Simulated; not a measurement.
# Optical response of a layer of H2PtO2 (model structure), part 2 of 2

A sheet has no bulk dielectric constant, so the results for H2PtO2 (model structure) are given per area. The cell was made here by substitution or stacking, whether or not such a phase is known.

DFT, PBE, plane-wave PAW, default files, scalar-relativistic, independent-particle optical response without local fields.

So far: Set-up; Relaxation.

## 3. Ground state and bands

The self-consistent density comes first; it also tells whether there is a gap, which decides the occupations and the need for a Drude term.

This step: DFT, PBE, plane-wave PAW, default files, scalar-relativistic, ground state.

The cell differs from the one that the last finished run ended in (c 32.064 → 17.230 Å).

input.yaml reads:

```yaml
crystal:
  lattice:
    - [4.1072855214, 0.5568599847, 0.0]
    - [2.5350680492, 3.2792251193, 0.0]
    - [0.0, 0.0, 17.23]
  atoms:
    - { symbol: Pt, position: [0.3281230034, 0.3403363966, 0.5] }
    - { symbol: O, position: [-0.260566468, -0.2483530762, 0.5646035385] }
    - { symbol: O, position: [0.9168124762, 0.929025868, 0.4353964615] }
    - { symbol: H, position: [0.6102707549, -0.3775158334, 0.5622384243] }
    - { symbol: H, position: [1.0459752334, 1.0581886451, 0.4377615757] }
kpoints:
  mp_grid: { grid: [9, 9, 1] }
  band_path:
    path:
      - [0.0, 0.0, 0.0]
      - [0.29199415, -0.29199415, 0.0]
      - [0.70800585, 0.29199415, 0.0]
      - [0.5, 0.5, 0.0]
      - [0.0, 0.0, 0.0]
    npoints: 15
scf:
  occupations: { method: fermi_dirac, width: 0.05 }
  n_extra_bands: 9
hamiltonian:
  xc: pbe
  pseudopotentials: { kind: paw }
output:
  forces: true
  stress: true
  populations: true
  write_bands: true
  write_density: true
  write_potential: true
  elf: true
  volumetric_format: npy
```

Command:

```console
dft run input.yaml --threads 4 --pin off --max-ram 8192MiB --backend cpu --events-out ev --progress --plain --runs-dir out
```

Numbers of over 12 decimals in the logs are rounded to 6 here.

Log:

```text
[...]
Crystal: 5 atoms, lattice volume = 207.743 Å³
Basis set: ecut = 420 eV, 4049 PW (Γ), exchange–correlation on 60×60×240 points (8 copies of the dense FFT grid, shifted against one another)
Bands: 25, of which v1, the nominal top of the filled ones, is band 16 counted from 1 (15 counted from 0)
Symmetry: 4 space group operations
[...]
k-points: 25 of 81
[...]
SCF iter   1: F=—  HF=-13687.790693 eV  |F-HF|=—  |Δ(HF+E_count)|=         —  Δρ=4.43e-3  dr2=4.73e-2  ethr=1.77e-3  ⟨swp⟩=6.4  Hψ=3206  notcnv=0  defer=16
[...]
SCF iter   8: F=-13687.781935 eV  HF=-13687.781935 eV  |F-HF|=1.11e-9  |Δ(HF+E_count)|=   7.06e-8  Δρ=4.38e-7  dr2=2.39e-10  ethr=5.35e-11  ⟨swp⟩=11.0  Hψ=4132  notcnv=0
SCF 1 converged in 8 iterations: F = -13687.781935 eV  dr2 = 2.39e-10
[...]
NSCF: frozen V_eff on 61 k-points
WARN: The output density's exchange-correlation potential varies sharply where the density is thin. Do not read a vacuum level from v_tot or v_xc, or from such a field of the output density. On a cell that repeats whose density bears no net charge and no dipole along the vacuum's axis use v_es (v_loc + v_h of the components); under efield.dipole_correction with no amplitude use v_es + v_field, which holds any externa [...]
SCF converged after 8 iterations
an eigenvalue changed by more than its tolerance at an iteration that met the thresholds in force, so the SCF went on 1 time: the last check found none over its tolerance
Free energy (F): -13687.781935 eV
[...]
Internal energy: -13687.781935 eV  (E = F + TS)
E sigma→0 (E₀):  -13687.781935 eV
Fermi energy:    -1.688974 eV
[...]
--- Forces (eV/Å), atoms counted from 1 ---
  atom   1  Pt    -0.00000000     0.00000000     0.00000000
  atom   2  O     -0.00732847    -0.00423233     0.00288495
  atom   3  O      0.00732847     0.00423233    -0.00288495
  atom   4  H      0.00580681     0.00335354    -0.00368705
  atom   5  H     -0.00580681    -0.00335354     0.00368705
  max |Σ_I F_I| component: 4.34e-19 eV/Å
--- Stress (GPa, compression-positive) ---
       -0.008150      -0.006301      -0.002882
       -0.006301      -0.000879      -0.001664
       -0.002883      -0.001665      -0.003543
  P = ⅓ Tr σ = -0.0042 GPa (-0.042 kbar)
--- Band table (eV; the first three rows and the last of 25) ---
  k-point 0: bands = [... 12 lower, -4.7885, -4.1656, -4.0447, -2.9018, 0.5633, 0.5708, 1.0247, 3.1714, ... 5 higher]
  k-point 1: bands = [... 12 lower, -4.6695, -3.9627, -3.9071, -2.9308, 0.1293, 0.7485, 1.5057, 3.3705, ... 5 higher]
  k-point 2: bands = [... 12 lower, -4.4484, -3.8781, -3.6517, -3.0255, -0.3549, 1.2252, 2.3161, 3.9594, ... 5 higher]
  k-point 24: bands = [... 12 lower, -4.0209, -3.9621, -3.8267, -2.8581, 0.1714, 1.5426, 3.4330, 4.5750, ... 5 higher]
--- Löwdin populations: 5 sites ---
  site symbol       q [e]
     0     Pt     17.2749
     1      O      6.6388
     2      O      6.6388
     3      H      0.6307
     4      H      0.6307
  spilling = 0.005812 (of n_electrons = 32.000000)
```

Elapsed: 3.8 s, on 4 threads of Intel Xeon Platinum 8375C at 2.90GHz (Ice Lake), shared host; peak memory 0.64 GiB.

This step gave:

| Item | Value |
| --- | --- |
| free energy | -13687.7819 eV |
| Fermi energy | -1.689 eV |
| gap by band count | 2.236 eV |
| electrons | 32 |
| symmetry operations | 4 |
| gap on the k-mesh | 2.236 eV |
| gap on the path | 2.210 eV |
| least direct gap on the path | 2.573 eV |

There is a gap, 2.21 eV on the path, so no carriers' term is needed. The cell is left with forces up to 0.01 eV/Å after its relaxation.

The electronic bands at the labelled points (eV, zero at the Fermi level; v1 is the highest filled band, c1 the lowest empty one):

| point | v4 | v3 | v2 | v1 | c1 | c2 | c3 | c4 |
| --- | --- | --- | --- | --- | --- | --- | --- | --- |
| Γ | -3.10 | -2.48 | -2.36 | -1.21 | 2.25 | 2.26 | 2.71 | 4.86 |
| 0.53 of the way | -2.60 | -2.31 | -1.88 | -1.52 | 1.12 | 3.86 | 4.02 | 6.18 |
| X | -2.65 | -2.18 | -1.75 | -1.74 | 1.25 | 4.10 | 5.95 | 7.12 |
| 0.47 of the way | -2.68 | -2.48 | -1.99 | -1.47 | 1.32 | 3.63 | 5.76 | 7.25 |
| A1 | -2.65 | -2.18 | -1.75 | -1.74 | 1.25 | 4.10 | 5.95 | 7.12 |
| 0.53 of the way | -2.34 | -2.02 | -2.01 | -1.32 | 1.47 | 3.47 | 5.50 | 6.61 |
| Y | -2.64 | -2.27 | -2.21 | -1.09 | 2.25 | 2.99 | 4.87 | 6.13 |
| 0.53 of the way | -2.81 | -2.38 | -2.29 | -1.24 | 2.17 | 2.25 | 4.05 | 5.27 |
| Γ | -3.10 | -2.48 | -2.36 | -1.21 | 2.25 | 2.26 | 2.71 | 4.86 |

Valence density in the ca plane at fractional y = 0.058, with atoms of H within 0.2 Å of it. It is the smooth field of the valence electrons, not physical close to the nuclei.

Ten steps, logarithmic in the rise over the least value, from '0' (0.0 e/Å³) to '9' (4.0 e/Å³), each cell a mean:
```
00000000000000002589752110000000000000000000
00000000000000002699863221000000000000000000
00000000000000002578765433210000000000000000
00000000000000001345667654310000000000000000
00000000000000000124678665420000000000000000
00000000000000000013577654310000000000000000
00000000000000000012455433210000000000000000
00000000000000000123333221000000000000000000
00000000000000000245432110000000000000000000
00000000000000001368632100000000000000000000
```
Atoms in or near the plane, at fractional coordinates: H at (0.44, 0.05).

Electrostatic potential energy in the ca plane at fractional y = 0.058, with atoms of H within 0.2 Å of it. With pseudopotentials it is smooth inside the atoms' cores, unlike the true potential.

Values in eV, 6 rows by 16 columns, each cell a mean:
```
  3   3   3   3   3   3  -7 -11   1   2   3   3   3   3   3   3
  3   3   3   3   3   3  -4 -11  -4   2   3   3   3   3   3   3
  3   3   3   3   3   3   2 -10 -14   1   3   3   3   3   3   3
  3   3   3   3   3   3   2  -6  -9   1   3   3   3   3   3   3
  3   3   3   3   3   3   0  -2   0   2   3   3   3   3   3   3
  3   3   3   3   3   3  -5 -10   1   2   3   3   3   3   3   3
```
Atoms in or near the plane, at fractional coordinates: H at (0.44, 0.05).

## 4. Spectrum

With the density converged, the vertical transitions are summed over the zone.

This step: DFT, PBE, plane-wave PAW, default files, scalar-relativistic, independent-particle optical response without local fields.

input.yaml, the sections that differ from step 3:

```yaml
kpoints:
  mp_grid: { grid: [9, 9, 1] }
scf:
  occupations: { method: fixed }
output:
  optics:
    e_range: [0, 12]
    de: 0.05
    sigma: 0.05
    nscf_kmesh: { grid: [12, 12, 1] }
    bands: { spectra_wanted_up_to: 12 }
# crystal, hamiltonian: as in step 3
```

Log:

```text
[...]
Crystal: 5 atoms, lattice volume = 207.743 Å³
Basis set: ecut = 420 eV, 4049 PW (Γ)
Bands: 21, of which v1, the nominal top of the filled ones, is band 16 counted from 1 (15 counted from 0)
Symmetry: 4 space group operations
[...]
k-points: 25 of 81
[...]
SCF iter   1: F=—  HF=-13687.790616 eV  |F-HF|=—  |Δ(HF+E_count)|=         —  Δρ=4.43e-3  dr2=4.73e-2  ethr=1.77e-3  ⟨swp⟩=4.7  Hψ=2213  notcnv=0  defer=73
[...]
SCF iter   9: F=-13687.781945 eV  HF=-13687.781945 eV  |F-HF|=7.28e-12  |Δ(HF+E_count)|=  4.55e-10  Δρ=7.17e-8  dr2=4.49e-12  ethr=1.00e-12  ⟨swp⟩=10.8  Hψ=2657  notcnv=0
SCF 1 converged in 9 iterations: F = -13687.781945 eV  dr2 = 4.49e-12
[...]
output.optics: what the bands over the 42 summed would add to eps1, eps2 and the energy-loss function is held between a lower and an upper bound (11 Lanczos steps). eps1, eps2 and their loss function (loss_summed_bands) are given on every row as the summed bands alone make them. Along an axis, on a row where the two bounds hold the loss function to about 1 % of the greater of itself and 0.5 % of |1/eps|, its cell (loss_completed) is given, with the completed eps1 and eps2 that it is formed of (a cell that is left empty reads nan in the table and null in the record). The two bounds hold it so along every axis on all 241 rows up to 12.000 eV. [rest of the remark cut]
SCF converged after 9 iterations
Free energy (F): -13687.781945 eV
[...]
Internal energy: -13687.781945 eV  (E = F + TS)
E sigma→0 (E₀):  -13687.781945 eV
Fermi energy:    -2.791511 eV
[...]
--- Band table (eV; the first three rows and the last of 25) ---
  k-point 0: bands = [... 12 lower, -4.7884, -4.1656, -4.0446, -2.9018, 0.5633, 0.5711, 1.0249, 3.1647, ... 1 higher]
  k-point 1: bands = [... 12 lower, -4.6694, -3.9626, -3.9070, -2.9308, 0.1294, 0.7488, 1.5059, 3.3645, ... 1 higher]
  k-point 2: bands = [... 12 lower, -4.4484, -3.8780, -3.6516, -3.0254, -0.3548, 1.2254, 2.3164, 3.9554, ... 1 higher]
  k-point 24: bands = [... 12 lower, -4.0208, -3.9620, -3.8266, -2.8581, 0.1715, 1.5426, 3.4333, 4.5758, ... 1 higher]
```

The job ended after 18 s (4 threads; peak memory 1.1 GiB).

Read-outs, printed or worked out from the files:

```
static polarisability along x                         : 1.474 Å
onset (0.5 % absorbance, or the direct gap if higher) : 2.752 eV
strongest absorbance peak                             : 5.696 eV
peak absorbance                                       : 13.44 %
least direct gap on the mesh                          : 2.579 eV
bands summed                                          : 42
spectra valid up to                                   : 16.50 eV
program's estimate of the k-sum error in Im epsilon   : 0.83 %
electrons in the f-sum                                : 13.25
```

The absorbance of the free sheet has structure finer than the step of the table below, so its rows give means over 0.25 eV, whole bins alone (the curve runs from 0 to 12 eV). Peaks (eV: height): E ∥ x 5.100: 9.48, 5.700: 13.4, 6.650: 9.99, 9.550: 7.89, 11.100: 6.36; E ∥ y 5.700: 22.1, 6.200: 13.3, 6.650: 11.8, 7.500: 8.55, 9.500: 6.65.

Absorbance of the free sheet against photon energy; means over each step:

| photon energy (eV) | E ∥ x (%) | E ∥ y (%) |
| --- | --- | --- |
| 2.25 | 0 | 0 |
| 2.50 | 0.0310 | 0.0118 |
| 2.75 | 0.525 | 0.442 |
| 3.00 | 0.933 | 1.28 |
| 3.25 | 0.716 | 0.776 |
| 3.50 | 0.804 | 0.946 |
| 3.75 | 1.66 | 1.23 |
| 4.00 | 1.66 | 1.21 |
| 4.25 | 1.48 | 1.03 |
| 4.50 | 2.75 | 1.70 |
| 4.75 | 3.23 | 2.39 |
| 5.00 | 6.90 | 3.30 |
| 5.25 | 8.36 | 3.99 |
| 5.50 | 10.1 | 11.1 |
| 5.75 | 12.5 | 18.4 |
| 6.00 | 10.3 | 12.5 |
| 6.25 | 9.84 | 10.9 |
| 6.50 | 7.71 | 9.40 |
| 6.75 | 7.93 | 7.33 |
| 7.00 | 4.92 | 5.85 |
| 7.25 | 3.96 | 6.61 |
| 7.50 | 4.73 | 8.08 |
| 7.75 | 3.45 | 4.99 |
| 8.00 | 2.71 | 3.95 |
| 8.25 | 2.59 | 3.46 |
| 8.50 | 2.39 | 3.30 |
| 8.75 | 3.59 | 4.04 |
| 9.00 | 3.02 | 3.65 |
| 9.25 | 3.18 | 3.75 |
| 9.50 | 6.68 | 5.98 |
| 9.75 | 6.16 | 5.37 |
| 10.00 | 5.41 | 5.10 |
| 10.25 | 4.76 | 4.84 |
| 10.50 | 4.54 | 4.34 |
| 10.75 | 4.29 | 3.49 |
| 11.00 | 5.73 | 3.94 |
| 11.25 | 5.52 | 3.80 |
| 11.50 | 5.71 | 3.86 |
| 11.75 | 5.36 | 3.91 |

The Im polarisability per area has structure finer than the step of the table below, so its rows give means over 0.25 eV, whole bins alone (the curve runs from 0 to 12 eV). Peaks (eV: height): E ∥ x 5.100: 3.24, 5.700: 4.30, 6.650: 2.63, 9.500: 1.41; E ∥ y 5.700: 7.97, 6.200: 3.90, 6.650: 3.19.

Table of Im polarisability per area by photon energy; means over each step:

| photon energy (eV) | E ∥ x (Å) | E ∥ y (Å) |
| --- | --- | --- |
| 2.25 | 0 | 0 |
| 2.50 | 0.0187 | 0.00713 |
| 2.75 | 0.297 | 0.249 |
| 3.00 | 0.495 | 0.681 |
| 3.25 | 0.349 | 0.379 |
| 3.50 | 0.363 | 0.428 |
| 3.75 | 0.707 | 0.523 |
| 4.00 | 0.661 | 0.482 |
| 4.25 | 0.555 | 0.387 |
| 4.50 | 0.985 | 0.602 |
| 4.75 | 1.11 | 0.811 |
| 5.00 | 2.35 | 1.07 |
| 5.25 | 2.74 | 1.25 |
| 5.50 | 3.24 | 3.67 |
| 5.75 | 3.91 | 6.30 |
| 6.00 | 3.01 | 3.79 |
| 6.25 | 2.76 | 3.10 |
| 6.50 | 2.02 | 2.52 |
| 6.75 | 2.02 | 1.88 |
| 7.00 | 1.16 | 1.40 |
| 7.25 | 0.894 | 1.54 |
| 7.50 | 1.04 | 1.85 |
| 7.75 | 0.725 | 1.07 |
| 8.00 | 0.548 | 0.807 |
| 8.25 | 0.507 | 0.682 |
| 8.50 | 0.453 | 0.631 |
| 8.75 | 0.668 | 0.756 |
| 9.00 | 0.544 | 0.661 |
| 9.25 | 0.557 | 0.662 |
| 9.50 | 1.19 | 1.05 |
| 9.75 | 1.06 | 0.915 |
| 10.00 | 0.901 | 0.845 |
| 10.25 | 0.766 | 0.780 |
| 10.50 | 0.712 | 0.680 |
| 10.75 | 0.656 | 0.528 |
| 11.00 | 0.868 | 0.586 |
| 11.25 | 0.817 | 0.551 |
| 11.50 | 0.828 | 0.549 |
| 11.75 | 0.758 | 0.543 |

Re polarisability per area against photon energy:

| photon energy (eV) | E ∥ x (Å) | E ∥ y (Å) |
| --- | --- | --- |
| 0.0 | 1.47 | 1.48 |
| 0.5 | 1.48 | 1.49 |
| 1.0 | 1.52 | 1.53 |
| 1.5 | 1.58 | 1.58 |
| 2.0 | 1.68 | 1.69 |
| 2.5 | 1.93 | 1.92 |
| 3.0 | 1.80 | 1.74 |
| 3.5 | 2.13 | 1.98 |
| 4.0 | 2.11 | 1.99 |
| 4.5 | 2.90 | 2.69 |
| 5.0 | 3.71 | 3.21 |
| 5.5 | 2.29 | 5.08 |
| 6.0 | -0.290 | -1.16 |
| 6.5 | -0.395 | -0.154 |
| 7.0 | -0.865 | -0.390 |
| 7.5 | -0.306 | -0.499 |
| 8.0 | -0.182 | -0.563 |
| 8.5 | 0.184 | -0.153 |
| 9.0 | 0.245 | -0.0432 |
| 9.5 | 0.698 | 0.201 |
| 10.0 | -0.0471 | -0.217 |
| 10.5 | 0.114 | -0.228 |
| 11.0 | 0.324 | -0.0138 |
| 11.5 | 0.230 | 0.0527 |
| 12.0 | 0.310 | 0.161 |

## 5. Static response with local fields

A static field by perturbation theory: the induced potential is included, and the Born charges come with it.

This step: DFT, PBE, plane-wave PAW, default files, scalar-relativistic, static field response by perturbation theory with local fields.

input.yaml, as its differences from that of step 4:

```diff
@@ -11,2 +11,3 @@
     - { symbol: H, position: [1.0459752334, 1.0581886451, 0.4377615757] }
+  periodic: [true, true, false]
 kpoints:
@@ -18,8 +19,2 @@
   pseudopotentials: { kind: paw }
-output:
-  optics:
-    e_range: [0, 12]
-    de: 0.05
-    sigma: 0.05
-    nscf_kmesh: { grid: [12, 12, 1] }
-    bands: { spectra_wanted_up_to: 12 }
+dielectric: {}
```

Log:

```text
[...]
Warning: crystal.symmetry: narrowed to the stabiliser of the run's FFT grids — unitary ops 4 → 1. A dielectric: run reduces its k-points by its symmetry operations and, unless it solves one direction alone, fills in the field directions that it does not solve by them, which is exact only for operations that map its FFT grids onto themselves: under any other, a row that it fills in would bear another direction's share of the grids' error, or an atom's Born charges a like atom's. Excluded: 3 operations. The run can therefore solve more perturbations, solve them on more k-points, or both, and cost more. [rest of the remark cut]
[...]
Crystal: 5 atoms, lattice volume = 340.641 Å³
Basis set: ecut = 420 eV, 6659 PW (Γ), exchange–correlation on 60×60×384 points (8 copies of the dense FFT grid, shifted against one another)
Bands: 21, of which v1, the nominal top of the filled ones, is band 16 counted from 1 (15 counted from 0)
Symmetry: 4 space group operations
k-points: 41 of 81 (irreducible under 1 space group operation, time reversal used)
[...]
SCF iter   1: F=—  HF=-13687.790524 eV  |F-HF|=—  |Δ(HF+E_count)|=         —  Δρ=3.47e-3  dr2=4.74e-2  ethr=1.77e-3  ⟨swp⟩=6.5  Hψ=4582  notcnv=0  defer=122
[...]
SCF iter   9: F=-13687.781920 eV  HF=-13687.781920 eV  |F-HF|=1.09e-10  |Δ(HF+E_count)|=   2.96e-9  Δρ=8.55e-8  dr2=1.26e-11  ethr=1.00e-12  ⟨swp⟩=18.8  Hψ=5074  notcnv=0
SCF 1 converged in 9 iterations: F = -13687.781920 eV  dr2 = 1.26e-11
[...]
DFPT response loops at Γ: preconditioner auto → none (the input reference at scf.mixing.eps_inf says where Resta's filter doesn't serve); β = 0.50; Broyden in place of MSR1
── the response to a field inside a basis, on 10×10×1 k-points: an SCF that follows is theirs, and a resumed run solves both again ──
Bands: 17, of which v1, the nominal top of the filled ones, is band 16 counted from 1 (15 counted from 0)
k-points: 50 of 100 (irreducible under 1 space group operation, time reversal used)
[...]
Eigensolver: Dense (50 Hₖ)
SCF iter   1: F=—  HF=-13687.779890 eV  |F-HF|=—  |Δ(HF+E_count)|=         —  Δρ=1.78e-4  dr2=2.06e-5  ethr=1.00e-1
[...]
SCF iter   4: F=-13687.779896 eV  HF=-13687.779896 eV  |F-HF|=1.00e-8  |Δ(HF+E_count)|=   2.09e-7  Δρ=5.68e-6  dr2=5.45e-8  ethr=7.32e-9
SCF 1 converged in 4 iterations: F = -13687.779896 eV  dr2 = 5.45e-8
[...]
SCF converged after 9 iterations
Free energy (F): -13687.781920 eV
[...]
Internal energy: -13687.781920 eV  (E = F + TS)
E sigma→0 (E₀):  -13687.781920 eV
Fermi energy:    -6.098801 eV
[...]
--- Band table (eV; the first three rows and the last of 41) ---
  k-point 0: bands = [... 12 lower, -8.0957, -7.4729, -7.3519, -6.2091, -2.7440, -2.7364, -2.2826, -0.1049, ... 1 higher]
  k-point 1: bands = [... 12 lower, -7.9767, -7.2699, -7.2143, -6.2380, -3.1779, -2.5587, -1.8017, 0.1099, ... 1 higher]
  k-point 2: bands = [... 12 lower, -7.7557, -7.1853, -6.9590, -6.3327, -3.6622, -2.0820, -0.9912 (-0.9912°), 0.7050, ... 1 higher]
  k-point 40: bands = [... 12 lower, -7.6621, -7.3875, -6.9302, -6.5052, -3.7067, -1.2727, 0.8248, 2.2508, ... 1 higher]
  ° read free of the cell's end (the report's vacuum.weakly_bound_levels)
--- Dielectric response (ions clamped): 3 representative field directions + reference, inside a basis on a mesh of 100 k-points (Σ response iterations 18) ---
  ε∞ (high-frequency dielectric tensor):
        1.549141    -0.044999     0.003083
       -0.044999     1.601071     0.001781
        0.003083     0.001781     1.106980
  α∞ (the layer's polarisability for a field applied outside it; Å, Gaussian; ε∞ is over the cell's 28.252 Å):
        1.234612    -0.101170     0.006932
       -0.101170     1.351365     0.004003
        0.006932     0.004003     0.240519
  Born effective charges Z* (e; rows j = field, columns β = displacement):
    site 0:
         0.77292   -1.48087   -0.91824
        -1.48087    2.48189   -0.53030
        -0.24884   -0.14371    0.20351
    site 1:
        -1.21194    0.28866    0.24883
         0.28866   -1.54506    0.14371
         0.07941    0.04586   -0.23950
    site 2:
        -1.21194    0.28866    0.24883
         0.28866   -1.54506    0.14371
         0.07941    0.04586   -0.23950
    site 3:
         0.82548    0.45178    0.21028
         0.45178    0.30412    0.12144
         0.04501    0.02599    0.13774
    site 4:
         0.82548    0.45178    0.21028
         0.45178    0.30412    0.12144
         0.04501    0.02599    0.13774
  Z* charge neutrality: 2.004e-3 e pre-enforcement
  solved inside a basis spanned on kpoints, on 10×10×1 k-points, its susceptibility summed on 14×14×1: ε∞ is read to err by 2.6e-3, Z* by 2.0e-2 e (field_mesh: kpoints solves on kpoints); Z* is corrected for what the basis lacks
```

Run time: 47 s. Hardware: 4 threads; peak memory 1.8 GiB; 2.9 min of CPU time.

This step gave:

| Quantity | Value |
| --- | --- |
| static polarisability along x | 1.235 Å |

Polarisability per area with local fields (Å):

```
 1.23 -0.10  0.01
-0.10  1.35  0.00
 0.01  0.00  0.24
```

Diagonal elements. Born, by row:

| atom | Z*xx (e) | Z*yy (e) | Z*zz (e) |
| --- | --- | --- | --- |
| Pt1 | 0.773 | 2.482 | 0.204 |
| O2 | -1.212 | -1.545 | -0.239 |
| O3 | -1.212 | -1.545 | -0.239 |
| H4 | 0.825 | 0.304 | 0.138 |
| H5 | 0.825 | 0.304 | 0.138 |

The principal values of the polarisability per area with local fields are 0.24, 1.18 and 1.41 Å.

## 6. Results

| Item | Value |
| --- | --- |
| gap on the path | 2.21 eV |
| least direct gap on the path | 2.57 eV |
| static polarisability along x | 1.47 Å |
| onset (0.5 % absorbance, or the direct gap if higher) | 2.75 eV |
| strongest absorbance peak | 5.70 eV |
| peak absorbance | 13.4 % |
| static polarisability along x (static response with local fields) | 1.23 Å |

What this shows: At this level (PBE, independent particles) the H2PtO2 sheet has a static in-plane polarisability of 1.47 Å (1.23 Å with local fields) and absorbs 0.0 % of green light at normal incidence (E ∥ x). The gap is indirect (2.21 eV), so absorption without phonons can begin only at the direct gap of 2.57 eV. In the base run the highest peak of the absorbance is 13.4 % of normally incident light, at 5.70 eV (E ∥ x, up to 12 eV). With local fields and the functional's kernel the static response is 1.23 against 1.47 for independent particles (-16 %). In the base spectrum excitons and phonon-assisted transitions are missing, and so are local fields; PBE gaps are as a rule too small, which pulls the onset down and the polarisability up. In the base run ε includes the program's bounded estimate of what the bands above those summed add. Spin-orbit coupling is left out although heavy atoms are present. In the base run the cell is 17.2 Å high, and the in-plane polarisability is (ε − 1) times that height over 4π; a run in another cell uses its own height.

[Logs are printed without paths, hosts, clocks, repeated set-up lines and the standing remarks that a program may print on its own settings, such as how far it seeks lower states.]

[Hosts, paths, dates, database ids (printed as entryN), source tags and the programs' standing remarks are cut or masked in the printed files.]
